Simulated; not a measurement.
## Magnetic state of VI3 from several starts

A self-consistent run ends on one state, which hangs on the start. Several orders of VI3 are therefore started and their energies compared.

Program: an electronic-structure code. Level of theory: PBEsol with U = 3.2 eV on V d; plane-wave spin-polarised DFT, collinear, default PAW files, self-consistent single point. Results are calculated unless marked as measured.

Report form: the programs' logs are mostly left out.

### Step 1. Set-up

Symmetry: Pm, No. 6, monoclinic system. The conventional cell has a = 10.426 Å, b = 3.690 Å, c = 10.798 Å, α = 90.00°, β = 118.54°, γ = 90.00°. Nearest to V lie 6 I at 2.80 to 2.81 Å. I has 2 V at 2.81 Å nearest. Nearest to I lie 2 V at 2.80 Å. I has 2 V at 2.80 Å nearest. Nearest to I lie 2 V at 2.81 Å. Farther neighbours and most contacts between anions are not listed.

Coordinates:

```cif
data_structure
_symmetry_space_group_name_H-M 'P 1'
_symmetry_Int_Tables_number 1
_cell_length_a 10.4262
_cell_length_b 3.6901
_cell_length_c 10.7978
_cell_angle_alpha 90.000
_cell_angle_beta 118.536
_cell_angle_gamma 90.000
_cell_volume 364.96
loop_
_atom_site_label
_atom_site_type_symbol
_atom_site_fract_x
_atom_site_fract_y
_atom_site_fract_z
_atom_site_occupancy
V1 V 0.66585 0.50000 0.33632 1
V2 V 0.33332 0.00000 0.66348 1
I3 I 0.78036 0.00000 0.21810 1
I4 I 0.43605 0.00000 0.21460 1
I5 I 0.77861 0.00000 0.55767 1
I6 I 0.22070 0.50000 0.78312 1
I7 I 0.56374 0.50000 0.78465 1
I8 I 0.22136 0.50000 0.44206 1
```

### Step 2. Order 1, typed as ferro ++

The density is converged from the given moments; the state reached depends on that start.

All moments start parallel, the simplest order.

File input.yaml:

```yaml
crystal:
  lattice:
    - [10.4262464938, 0.0, 0.0]
    - [0.0, 3.6900645, 0.0]
    - [-5.1581957179, 0.0, 9.4860260978]
  atoms:
    - { symbol: V, position: [0.6658519, 0.5, 0.33631869], spin: 2.0 }
    - { symbol: V, position: [0.33332237, 0.0, 0.663478], spin: 2.0 }
    - { symbol: I, position: [0.78035947, 0.0, 0.21810028] }
    - { symbol: I, position: [0.43605355, 0.0, 0.21460341] }
    - { symbol: I, position: [0.77860816, 0.0, 0.55766804] }
    - { symbol: I, position: [0.2207009, 0.5, 0.78312095] }
    - { symbol: I, position: [0.56374453, 0.5, 0.78465183] }
    - { symbol: I, position: [0.22135912, 0.5, 0.44205781] }
magnetization:
  spin_polarized: true
kpoints:
  mp_grid: { grid: [4, 6, 4] }
hamiltonian:
  xc: pbesol
  hubbard:
    sites: [{ species: V, l: d, u_eff: 3.2 }]
    projectors: ortho-atomic
scf:
  occupations: { method: fermi_dirac, width: 0.1 }
checkpoint:
  write: ground.run
  compress: false
  write_wavefunctions: false
  write_every: 100000
output:
  write_density: true
  write_potential: true
  elf: true
  volumetric_format: npy
```

Launch:

```
$ dft run input.yaml --threads 8 --pin off --max-ram 15360MiB --backend cpu --events-out ev --progress --plain --runs-dir out
```

The job ended after 3.1 min (8 threads of Intel Xeon at 2.70GHz, shared host; peak memory 5.5 GiB).

Site moment by atom:

| atom | site moment (μB) |
| --- | --- |
| V1 | 2.18 |
| V2 | 2.19 |
| I3 | -0.11 |
| I4 | -0.11 |
| I5 | -0.10 |
| I6 | -0.11 |
| I7 | -0.11 |
| I8 | -0.10 |

The run ends ferromagnetic, with moments up to 2.19 μB.

Spin density in the ac plane at fractional y = 0.000, with atoms of V and I within 0.2 Å of it.

Values in e/Å³, 13 rows by 16 columns, each cell a mean:
```
0.0 0.0 0.0 0.0 0.0 0.0 0.0 0.0 0.0 0.0 0.0 0.0 0.0 0.0 0.0 0.0
0.0 0.0 0.0 0.0 0.0 0.0 0.0 0.0 0.0 0.0 0.0 0.0 0.0 0.0 0.0 0.0
0.0 0.0 0.0 0.0 0.0 0.0 0.1 0.0 0.0 0.0 0.0 0.0 0.0 0.0 0.0 0.0
0.0 0.0 0.0 0.0 0.1 0.8 0.5 0.1 0.0 0.0 0.0 0.0 0.0 0.0 0.0 0.0
0.0 0.0 0.0 0.1 0.8 1.8 0.6 0.1 0.0 0.0 0.0 0.0 0.0 0.0 0.0 0.0
0.0 0.0 0.0 0.0 0.3 0.2 0.0 0.0 0.0 0.0 0.0 0.0 0.0 0.0 0.0 0.0
0.0 0.0 0.0 0.0 0.0 0.0 0.0 0.0 0.0 0.0 0.0 0.0 0.0 0.0 0.0 0.0
0.0 0.0 0.0 0.0 0.0 0.0 0.0 0.0 0.0 0.0 0.0 0.0 0.0 0.0 0.0 0.0
0.0 0.0 0.0 0.0 0.0 0.0 0.0 0.0 0.0 0.0 0.0 0.0 0.0 0.0 0.0 0.0
0.0 0.0 0.0 0.0 0.0 0.0 0.0 0.0 0.0 0.0 0.0 0.0 0.0 0.0 0.0 0.0
0.0 0.0 0.0 0.0 0.0 0.0 0.0 0.0 0.0 0.0 0.0 0.0 0.0 0.0 0.0 0.0
0.0 0.0 0.0 0.0 0.0 0.0 0.0 0.0 0.0 0.0 0.0 0.0 0.0 0.0 0.0 0.0
0.0 0.0 0.0 0.0 0.0 0.0 0.0 0.0 0.0 0.0 0.0 0.0 0.0 0.0 0.0 0.0
```
Columns run along a (10.4 Å), rows up along c (10.8 Å). Atoms in or near the plane, at fractional coordinates: V at (0.33, 0.66), I at (0.78, 0.22), I at (0.44, 0.21), I at (0.78, 0.56).

Valence density in the ac plane at fractional y = 0.000, with atoms of V and I within 0.2 Å of it. It is the smooth field of the valence electrons, not physical close to the nuclei.

Ten steps, logarithmic in the rise over the least value, from '0' (0 e/Å³) to '9' (17 e/Å³), each cell a mean:
```
00000000000000000000000000000
00000000000000000000000000000
00000000000000000000000000000
00000000000000000000000000000
00000000101110010000000000000
00000011113321110000000000000
00000011367631110000000011000
00000013799741000000011222110
00000015898520000000124553210
00000013664100000001358974210
00000012221000000012489973200
00000011100000000013578642100
00000011000000000012344321000
00000000000000000012222110000
00000000000000011111111111000
00000000000012221111111222110
00000000001234432111123443210
00000000012478742111257874210
00000000124799742112489974200
00000000135898521113589742100
00000000124553210012444321000
00000000122221100012222100000
00000000011100000001110000000
00000000000000000000000000000
```
Columns run along a (10.4 Å), rows up along c (10.8 Å). Atoms in or near the plane, at fractional coordinates: V at (0.33, 0.66), I at (0.78, 0.22), I at (0.44, 0.21), I at (0.78, 0.56).

ELF in the ac plane at fractional y = 0.000, with atoms of V and I within 0.2 Å of it. It is the smooth field of the valence electrons, not physical close to the nuclei.

Ten even steps from '_' (0.00) to '@' (0.82), each cell a mean:
```
__________________________________________________________
__________________________________________________________
__________________________________________________________
________________..................________________________
____________..........::............______________..::..__
__________..........==++::..........__________::==++++==..
__________......::++@@%%--........________::++%%%%@@%%##--
________....::==%%%%%%@@**::....________--%%@@@@@@@@@@%%==
__________..::**@@@@%%**::....______..++@@@@%%####%%@@@@++
____________..--####--____________..++@@@@##==--++%%@@@@==
______________..--::______________==%%@@##====--++%%@@##::
__________....::......__________..++%%%%**==--++##%%##--__
________............____________..==######****####==..____
__________........________......__::==**##****==::........
______________________..==****==::..::------::::--++****--
____________________::##@@@@%%##**--......--++**%%@@@@@@++
..________________==%%@@%%########++::::==**##**##%%@@@@**
________________==%%@@%%++--==**##==::==****==--++##@@@@++
______________==%%@@%%++==--==****::--****====--++%%@@%%--
____________::##@@%%##==--==####==..++##**==--++##@@%%**..
__________..==##@@%%%%####%%%%++..::##%%%%####%%@@%%**::__
__________..==##@@@@@@@@@@@@**..__==@@@@@@@@@@@@##++::____
__________..--++##%%@@@@%%++..____==##%%@@%%##++--..______
______________..::----::..________..::--::::..____________
```
Columns run along a (10.4 Å), rows up along c (10.8 Å). Atoms in or near the plane, at fractional coordinates: V at (0.33, 0.66), I at (0.78, 0.22), I at (0.44, 0.21), I at (0.78, 0.56).

### Step 3. Start 2: antiferro q=(0,1/2,0) +−+−

Wavevectors q are in fractions of the reciprocal vectors of the first cell as typed.

Opposed moments come next; the k mesh has the same density, so that energies compare.

The shells start from the occupation matrices of the lowest run so far, in the hope that the orders share one orbital state.

The cell is doubled to 16 atoms to hold this order.

File input.yaml:

```yaml
crystal:
  lattice:
    - [10.4262464938, 0.0, 0.0]
    - [0.0, 7.380129, 0.0]
    - [-5.1581957179, 0.0, 9.4860260978]
  atoms:
    - { symbol: V, position: [0.6658519, 0.25, 0.33631869], spin: 2.0 }
    - { symbol: V, position: [0.6658519, 0.75, 0.33631869], spin: -2.0 }
    - { symbol: V, position: [0.33332237, 0.0, 0.663478], spin: 2.0 }
    - { symbol: V, position: [0.33332237, 0.5, 0.663478], spin: -2.0 }
    - { symbol: I, position: [0.78035947, 0.0, 0.21810028] }
    - { symbol: I, position: [0.78035947, 0.5, 0.21810028] }
    - { symbol: I, position: [0.43605355, 0.0, 0.21460341] }
    - { symbol: I, position: [0.43605355, 0.5, 0.21460341] }
    - { symbol: I, position: [0.77860816, 0.0, 0.55766804] }
    - { symbol: I, position: [0.77860816, 0.5, 0.55766804] }
    - { symbol: I, position: [0.2207009, 0.25, 0.78312095] }
    - { symbol: I, position: [0.2207009, 0.75, 0.78312095] }
    - { symbol: I, position: [0.56374453, 0.25, 0.78465183] }
    - { symbol: I, position: [0.56374453, 0.75, 0.78465183] }
    - { symbol: I, position: [0.22135912, 0.25, 0.44205781] }
    - { symbol: I, position: [0.22135912, 0.75, 0.44205781] }
magnetization:
  spin_polarized: true
kpoints:
  mp_grid: { grid: [4, 3, 4] }
hamiltonian:
  xc: pbesol
  hubbard:
    occupation_matrices:
      a0_more:
        matrix:
          - [0.974, 0.1203, 0.0, 0.0108, 0.0]
          - [0.1203, 0.2224, 0.0, -0.0693, 0.0]
          - [0.0, 0.0, 0.4044, 0.0, 0.0023]
          - [0.0108, -0.0693, 0.0, 0.9862, 0.0]
          - [0.0, 0.0, 0.0023, 0.0, 0.4192]
      a0_less:
        matrix:
          - [0.0592, -0.0038, 0.0, -0.011, 0.0]
          - [-0.0038, 0.0875, 0.0, 0.0018, 0.0]
          - [0.0, 0.0, 0.196, 0.0, -0.0014]
          - [-0.011, 0.0018, 0.0, 0.0434, 0.0]
          - [0.0, 0.0, -0.0014, 0.0, 0.1897]
      a1_more:
        matrix:
          - [0.987, 0.0676, 0.0, 0.0032, 0.0]
          - [0.0676, 0.2051, 0.0, -0.0375, 0.0]
          - [0.0, 0.0, 0.4039, 0.0, 0.001]
          - [0.0032, -0.0375, 0.0, 0.9907, 0.0]
          - [0.0, 0.0, 0.001, 0.0, 0.4198]
      a1_less:
        matrix:
          - [0.0588, -0.0022, 0.0, -0.0107, 0.0]
          - [-0.0022, 0.088, 0.0, 0.0009, 0.0]
          - [0.0, 0.0, 0.1959, 0.0, -0.0007]
          - [-0.0107, 0.0009, 0.0, 0.0431, 0.0]
          - [0.0, 0.0, -0.0007, 0.0, 0.1894]
    sites:
      - { site: 0, l: d, u_eff: 3.2, starting_ns: [{ spin: up, occupation_matrix: a0_more }, { spin: down, occupation_matrix: a0_less }] }
      - { site: 1, l: d, u_eff: 3.2, starting_ns: [{ spin: up, occupation_matrix: a0_less }, { spin: down, occupation_matrix: a0_more }] }
      - { site: 2, l: d, u_eff: 3.2, starting_ns: [{ spin: up, occupation_matrix: a1_more }, { spin: down, occupation_matrix: a1_less }] }
      - { site: 3, l: d, u_eff: 3.2, starting_ns: [{ spin: up, occupation_matrix: a1_less }, { spin: down, occupation_matrix: a1_more }] }
    projectors: ortho-atomic
scf:
  occupations: { method: fermi_dirac, width: 0.1 }
  lower_state_search: "off"
checkpoint:
  write: ground.run
  compress: false
  write_wavefunctions: false
  write_every: 100000
```

Run time: 65 s. Hardware: 8 threads; peak memory 6.7 GiB.

Site moment by atom:

| atom | site moment (μB) |
| --- | --- |
| V1 | 2.16 |
| V2 | -2.16 |
| V3 | 2.16 |
| V4 | -2.16 |
| I5 | 0.00 |
| I6 | 0.00 |
| I7 | 0.00 |
| I8 | 0.00 |
| I9 | 0.00 |
| I10 | 0.00 |
| I11 | 0.00 |
| I12 | 0.00 |
| I13 | 0.00 |
| I14 | 0.00 |
| I15 | 0.00 |
| I16 | 0.00 |

The run ends antiferromagnetic, with moments up to 2.16 μB, 2.35 meV an atom below the first run in free energy.

### Step 4. Order 3, typed as antiferro +−

A self-consistent run from these starting moments shows which magnetic state they lead to.

To compare like with like, the orbital state of the lowest run so far is carried over.

File input.yaml:

```yaml
crystal:
  lattice:
    - [10.4262464938, 0.0, 0.0]
    - [0.0, 3.6900645, 0.0]
    - [-5.1581957179, 0.0, 9.4860260978]
  atoms:
    - { symbol: V, position: [0.6658519, 0.5, 0.33631869], spin: 2.0 }
    - { symbol: V, position: [0.33332237, 0.0, 0.663478], spin: -2.0 }
    - { symbol: I, position: [0.78035947, 0.0, 0.21810028] }
    - { symbol: I, position: [0.43605355, 0.0, 0.21460341] }
    - { symbol: I, position: [0.77860816, 0.0, 0.55766804] }
    - { symbol: I, position: [0.2207009, 0.5, 0.78312095] }
    - { symbol: I, position: [0.56374453, 0.5, 0.78465183] }
    - { symbol: I, position: [0.22135912, 0.5, 0.44205781] }
magnetization:
  spin_polarized: true
kpoints:
  mp_grid: { grid: [4, 6, 4] }
hamiltonian:
  xc: pbesol
  hubbard:
    occupation_matrices:
      a0_more:
        matrix:
          - [0.9735, 0.12, -0.0001, 0.0089, 0.0]
          - [0.12, 0.2205, -0.0001, -0.0702, -0.0002]
          - [-0.0001, -0.0001, 0.402, 0.0, 0.0024]
          - [0.0089, -0.0702, 0.0, 0.9832, 0.0]
          - [0.0, -0.0002, 0.0024, 0.0, 0.4166]
      a0_less:
        matrix:
          - [0.062, -0.0034, 0.0, -0.0121, 0.0]
          - [-0.0034, 0.088, 0.0, 0.0014, 0.0001]
          - [0.0, 0.0, 0.2005, 0.0, -0.0014]
          - [-0.0121, 0.0014, 0.0, 0.045, 0.0]
          - [0.0, 0.0001, -0.0014, 0.0, 0.1943]
      a1_more:
        matrix:
          - [0.9863, 0.0677, -0.0001, 0.0013, 0.0]
          - [0.0677, 0.2033, 0.0, -0.0383, -0.0002]
          - [-0.0001, 0.0, 0.4015, 0.0, 0.0011]
          - [0.0013, -0.0383, 0.0, 0.9877, 0.0]
          - [0.0, -0.0002, 0.0011, 0.0, 0.4171]
      a1_less:
        matrix:
          - [0.0616, -0.0019, 0.0, -0.0119, 0.0]
          - [-0.0019, 0.0883, 0.0, 0.0007, 0.0001]
          - [0.0, 0.0, 0.2004, 0.0, -0.0007]
          - [-0.0119, 0.0007, 0.0, 0.0448, 0.0]
          - [0.0, 0.0001, -0.0007, 0.0, 0.194]
    sites:
      - { site: 0, l: d, u_eff: 3.2, starting_ns: [{ spin: up, occupation_matrix: a0_more }, { spin: down, occupation_matrix: a0_less }] }
      - { site: 1, l: d, u_eff: 3.2, starting_ns: [{ spin: up, occupation_matrix: a1_less }, { spin: down, occupation_matrix: a1_more }] }
    projectors: ortho-atomic
scf:
  occupations: { method: fermi_dirac, width: 0.1 }
  lower_state_search: "off"
checkpoint:
  write: ground.run
  compress: false
  write_wavefunctions: false
  write_every: 100000
```

Wall time 61 s (8 threads); peak memory 3 GiB.

Site moment by atom:

| atom | site moment (μB) |
| --- | --- |
| V1 | 2.18 |
| V2 | -2.19 |
| I3 | -0.11 |
| I4 | -0.10 |
| I5 | -0.09 |
| I6 | 0.11 |
| I7 | 0.10 |
| I8 | 0.09 |

The run ends antiferromagnetic, with moments up to 2.19 μB.

### Step 5. Run 4 (antiferro q=(1/2,0,0) +−+−)

The shells start from the occupation matrices of the lowest run so far, in the hope that the orders share one orbital state.

This order needs a doubled cell of 16 atoms.

File input.yaml:

```yaml
crystal:
  lattice:
    - [20.8524929876, 0.0, 0.0]
    - [0.0, 3.6900645, 0.0]
    - [-5.1581957179, 0.0, 9.4860260978]
  atoms:
    - { symbol: V, position: [0.33292595, 0.5, 0.33631869], spin: 2.0 }
    - { symbol: V, position: [0.83292595, 0.5, 0.33631869], spin: -2.0 }
    - { symbol: V, position: [0.166661185, 0.0, 0.663478], spin: 2.0 }
    - { symbol: V, position: [0.666661185, 0.0, 0.663478], spin: -2.0 }
    - { symbol: I, position: [0.390179735, 0.0, 0.21810028] }
    - { symbol: I, position: [0.890179735, 0.0, 0.21810028] }
    - { symbol: I, position: [0.218026775, 0.0, 0.21460341] }
    - { symbol: I, position: [0.718026775, 0.0, 0.21460341] }
    - { symbol: I, position: [0.38930408, 0.0, 0.55766804] }
    - { symbol: I, position: [0.88930408, 0.0, 0.55766804] }
    - { symbol: I, position: [0.11035045, 0.5, 0.78312095] }
    - { symbol: I, position: [0.61035045, 0.5, 0.78312095] }
    - { symbol: I, position: [0.281872265, 0.5, 0.78465183] }
    - { symbol: I, position: [0.781872265, 0.5, 0.78465183] }
    - { symbol: I, position: [0.11067956, 0.5, 0.44205781] }
    - { symbol: I, position: [0.61067956, 0.5, 0.44205781] }
magnetization:
  spin_polarized: true
kpoints:
  mp_grid: { grid: [2, 6, 4] }
hamiltonian:
  xc: pbesol
  hubbard:
    occupation_matrices:
      a0_more:
        matrix:
          - [0.9735, 0.12, -0.0001, 0.0089, 0.0]
          - [0.12, 0.2205, -0.0001, -0.0702, -0.0002]
          - [-0.0001, -0.0001, 0.402, 0.0, 0.0024]
          - [0.0089, -0.0702, 0.0, 0.9832, 0.0]
          - [0.0, -0.0002, 0.0024, 0.0, 0.4166]
      a0_less:
        matrix:
          - [0.062, -0.0034, 0.0, -0.0121, 0.0]
          - [-0.0034, 0.088, 0.0, 0.0014, 0.0001]
          - [0.0, 0.0, 0.2005, 0.0, -0.0014]
          - [-0.0121, 0.0014, 0.0, 0.045, 0.0]
          - [0.0, 0.0001, -0.0014, 0.0, 0.1943]
      a1_more:
        matrix:
          - [0.9863, 0.0677, -0.0001, 0.0013, 0.0]
          - [0.0677, 0.2033, 0.0, -0.0383, -0.0002]
          - [-0.0001, 0.0, 0.4015, 0.0, 0.0011]
          - [0.0013, -0.0383, 0.0, 0.9877, 0.0]
          - [0.0, -0.0002, 0.0011, 0.0, 0.4171]
      a1_less:
        matrix:
          - [0.0616, -0.0019, 0.0, -0.0119, 0.0]
          - [-0.0019, 0.0883, 0.0, 0.0007, 0.0001]
          - [0.0, 0.0, 0.2004, 0.0, -0.0007]
          - [-0.0119, 0.0007, 0.0, 0.0448, 0.0]
          - [0.0, 0.0001, -0.0007, 0.0, 0.194]
    sites:
      - { site: 0, l: d, u_eff: 3.2, starting_ns: [{ spin: up, occupation_matrix: a0_more }, { spin: down, occupation_matrix: a0_less }] }
      - { site: 1, l: d, u_eff: 3.2, starting_ns: [{ spin: up, occupation_matrix: a0_less }, { spin: down, occupation_matrix: a0_more }] }
      - { site: 2, l: d, u_eff: 3.2, starting_ns: [{ spin: up, occupation_matrix: a1_more }, { spin: down, occupation_matrix: a1_less }] }
      - { site: 3, l: d, u_eff: 3.2, starting_ns: [{ spin: up, occupation_matrix: a1_less }, { spin: down, occupation_matrix: a1_more }] }
    projectors: ortho-atomic
scf:
  occupations: { method: fermi_dirac, width: 0.1 }
  lower_state_search: "off"
checkpoint:
  write: ground.run
  compress: false
  write_wavefunctions: false
  write_every: 100000
```

The job ended after 1.7 min (8 threads; peak memory 7 GiB; 12 min of CPU time).

The run ends antiferromagnetic, with moments up to 2.19 μB, 0.0726 meV an atom above the first run in free energy.

(Part 1 of 2 ends here.)

[Logs and program files are shortened in this print: banners, set-up blocks, solver, clock and traceback lines can be left out without a mark of their own.]

[Logs are printed without paths, hosts, clocks, repeated set-up lines and the standing remarks that a program may print on its own settings, such as how far it seeks lower states.]

[Hosts, paths, dates, database ids (printed as entryN), source tags and the programs' standing remarks are cut or masked in the printed files.]

[Where a cell is said to come from a database of computed structures, the database is the Materials Project.]
